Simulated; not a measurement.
# The T₂g Raman mode of cubic HfO₂ as a pressure gauge: Grüneisen parameter, shift per GPa and range of the linear law

A Raman line that moves with compression can report the pressure in a crystal without a contact. Cubic hafnia, with the fluorite structure, has a single first-order Raman line, the triply degenerate T₂g mode, in which the two oxygen sublattices move against each other while hafnium stays at rest. To use it as a gauge we need its shift for each GPa, the pressure that a small shift stands for, and the range over which a linear conversion holds.

## From volume to frequency and pressure

Two logarithmic derivatives describe the response to a change of volume, the mode Grüneisen parameter and the bulk modulus:

$$\gamma=-\frac{\mathrm d\ln\omega}{\mathrm d\ln V},\qquad B=-\frac{\mathrm dP}{\mathrm d\ln V}.$$

Dividing one by the other removes the volume:

$$\frac{\mathrm d\omega}{\mathrm dP}=\frac{\gamma\,\omega}{B}.$$

This is exact for hydrostatic pressure at each volume. The linear gauge adds an approximation: it keeps $\gamma$, $\omega$ and $B$ at their values at rest, so that $\omega\approx\omega_0+(\gamma\omega_0/B_0)P$.

For a large compression it is better to stay with the volume. With $L=\ln(V/V_0)$ and a constant $\gamma$, integration gives

$$\omega=\omega_0\left(\frac{V}{V_0}\right)^{-\gamma}.$$

If $\gamma$ drifts linearly, as $\gamma+\gamma' L$ with $\gamma'=\mathrm d\gamma/\mathrm d\ln V$, the integral gains a quadratic term:

$$\ln\omega=\ln\omega_0-\gamma L-\tfrac12\gamma' L^2.$$

## The values at rest

The frequencies and pressures are computed in the local density approximation (LDA), for static cells held in the cubic symmetry. Three volumes near rest supply the derivatives. A fourth, at $V^*/V_0=0.92$, is kept apart as a test.

| quantity | symbol | value | unit | origin |
| --- | --- | --- | --- | --- |
| volume ratio of the withheld run | $V^*/V_0$ | 0.92 | – | imposed in the run |
| its pressure | $P^*$ | 28.05 | GPa | computed [1] |
| shift read from a spectrum | $\Delta\omega$ | 2 | cm⁻¹ | chosen condition |

[1] Computed: unnamed code, plane waves and PAW, LDA, linear response at the zone centre, on cells relaxed at the same level.

Frequency and pressure near rest (shape and atoms relaxed at each volume) (computed: unnamed code, plane waves and PAW, LDA, linear response at the zone centre, on cells relaxed at the same level):

| V/V₀ | ln(V/V₀) | P (GPa) | ω (cm⁻¹) | ln ω |
| --- | --- | --- | --- | --- |
| 0.98 | −0.02020 | 5.957 | 614.87 | 6.42141 |
| 1.00 | 0.00000 | 0.001 | 596.47 | 6.39103 |
| 1.02 | 0.01980 | −5.358 | 578.80 | 6.36096 |

Central differences between the outer rows give

$$\gamma=-\frac{6.36096-6.42141}{0.01980-(-0.02020)}=1.511,$$

$$B_0=-\frac{-5.358-5.957}{0.01980-(-0.02020)}\ \text{GPa}=282.9\ \text{GPa}.$$

The shift for each GPa follows:

$$\frac{\mathrm d\omega}{\mathrm dP}=\frac{1.511\times596.47\ \text{cm}^{-1}}{282.9\ \text{GPa}}=3.19\ \text{cm}^{-1}/\text{GPa}.$$

For the drift we take the slopes on the two sides of rest separately:

$$\gamma_-=-\frac{6.39103-6.42141}{0.02020}=1.504,\qquad \gamma_+=-\frac{6.36096-6.39103}{0.01980}=1.519.$$

Each belongs to the middle of its interval, and the two midpoints lie half the full span apart:

$$\gamma'=\frac{1.519-1.504}{(0.01980+0.02020)/2}=0.75.$$

The positive sign means that $\gamma$ falls on compression. As a small difference of two nearly equal slopes, $\gamma'$ is uncertain by roughly 0.1 from rounding alone.

## Reading a small shift

An upward shift of 2 cm⁻¹ stands for

$$P=\frac{\Delta\omega}{\mathrm d\omega/\mathrm dP}=\frac{2.000\ \text{cm}^{-1}}{3.19\ \text{cm}^{-1}/\text{GPa}}=0.627\ \text{GPa}.$$

Two doubts limit this reading. An error of half a wavenumber in the line position changes the pressure by about 0.16 GPa. If the LDA slope were wrong by ten per cent, taken here as an example, the pressure would change by about 0.06 GPa.

## Frequency at strong compression

At the test volume $L=\ln 0.92=-0.08338$. A constant $\gamma$ gives

$$\omega^*_{(1)}=596.47\times0.92^{-1.511}\ \text{cm}^{-1}=676.6\ \text{cm}^{-1},$$

a shift of 80.1 cm⁻¹ from rest. For the drift, $\tfrac12\gamma'L^2=\tfrac12\times0.75\times0.006952=0.002607$, and

$$\omega^*_{(2)}=596.47\times\exp(1.511\times0.08338-0.002607)\ \text{cm}^{-1}=674.8\ \text{cm}^{-1},$$

a shift of 78.3 cm⁻¹. The linear gauge, given the computed pressure of the same cell, yields

$$\omega^*_{(3)}=(596.47+3.19\times28.05)\ \text{cm}^{-1}=685.9\ \text{cm}^{-1},$$

a shift of 89.4 cm⁻¹.

| quantity | by hand | reference | unit | hand value less reference |
| --- | --- | --- | --- | --- |
| frequency at V/V₀ = 0.92, constant γ | 676.6 | 674.9 (a) | cm⁻¹ | +1.7 (+0.3 %) |
| frequency at V/V₀ = 0.92, γ with its drift | 674.8 | 674.9 (a) | cm⁻¹ | −0.10 (−0.0 %) |
| frequency at V/V₀ = 0.92, linear in pressure | 685.9 | 674.9 (a) | cm⁻¹ | +11 (+1.6 %) |
| shift from rest, constant γ | 80.1 | 78.4 (a) | cm⁻¹ | +1.7 (+2.2 %) |

(a) Full calculation of the withheld run, as in [1].

The reference is a linear-response calculation at the test volume, at the same LDA level as the input. The comparison therefore tests the extrapolation in volume, not the LDA itself.

With the drift included, the law agrees with the reference: the uncertainty of $\gamma'$ alone moves the result by about 0.2 cm⁻¹, more than the remaining difference. At constant $\gamma$ the frequency is 1.7 cm⁻¹ too high, which is the size and sign of the omitted drift term.

The linear gauge is 11 cm⁻¹ too high, chiefly because the crystal stiffens. The ratio $P^*/|L|=28.05/0.08338$ GPa gives a mean modulus of roughly 340 GPa over this compression, well above $B_0$. Keeping $B_0$ overstates the shift by about 14 cm⁻¹. Keeping $\omega$ at $\omega_0$ in the slope takes back about 5 cm⁻¹, and ignoring the fall of $\gamma$ adds about 2 cm⁻¹.

The overshoot is about 14 % of the shift at 28 GPa. Since the first neglected term is quadratic in $P$, the relative error grows roughly in proportion to $P$. Scaled down in this way, it is only about 0.3 % for the small shift read above. It reaches one per cent at roughly 2 GPa, which is the range of the linear gauge if an error of that size is allowed.

## Where the gauge applies

The conversion holds for hydrostatic stress. In a film or under a contact, shear stress splits the triply degenerate line and brings in other coefficients. Heating by the laser also shifts the line and can be mistaken for a change of pressure.

Pure hafnia is cubic only at very high temperature; at room temperature the cubic phase needs a stabilising dopant, whose disorder broadens the line. The calculation also excludes transformations to denser phases, which may occur before 28 GPa. The strong compression thus tests the law on a cubic lattice and does not promise that a real sample will show this line there.

## What the agreement says about the oxygen lattice

Fluorite has no free internal coordinate, so every Hf–O distance $d$ scales as $V^{1/3}$. The moving mass is fixed, and the effective force constant $K$ is proportional to $\omega^2$. Hence

$$K\propto V^{-2\gamma}\propto d^{-6\gamma},$$

which is close to $d^{-9}$. The success of a nearly constant $\gamma$ shows that this steep stiffening persists through an 8 % loss of volume.

The small drift can be set beside a simple picture. If $K$ followed a short-range repulsion, $K\propto e^{-d/\rho}$ with a fixed length $\rho$, then $\gamma=d/(6\rho)$ and $\gamma'=\gamma/3$, or about 0.5. The computed drift has the same sign and is about half as large again. A short-range repulsion thus gives the right trend, but the drift alone does not identify the forces behind it.

Measured cost of this study's runs, whether or not they are used above (LDA, HfO2, 3 atoms, cutoff 420 eV), all on 4 threads of Arm Neoverse V1, shared host:

| run | k-mesh | runs | wall time |
| --- | --- | --- | --- |
| cell relaxation | 6×6×6 | 1 | 2 s |
| cell relaxation | 8×8×8 | 2 | 1.6 to 2.1 s each |
| DFPT phonons and Raman tensors | 8×8×8 | 1 | 3.1 min |
| SCF | 8×8×8 | 9 | 0.64 to 0.69 s each |
| DFPT phonons | 8×8×8 | 9 | 11 to 22 s each |

[Starting structures of one or more of these runs were taken from the Crystallography Open Database.]
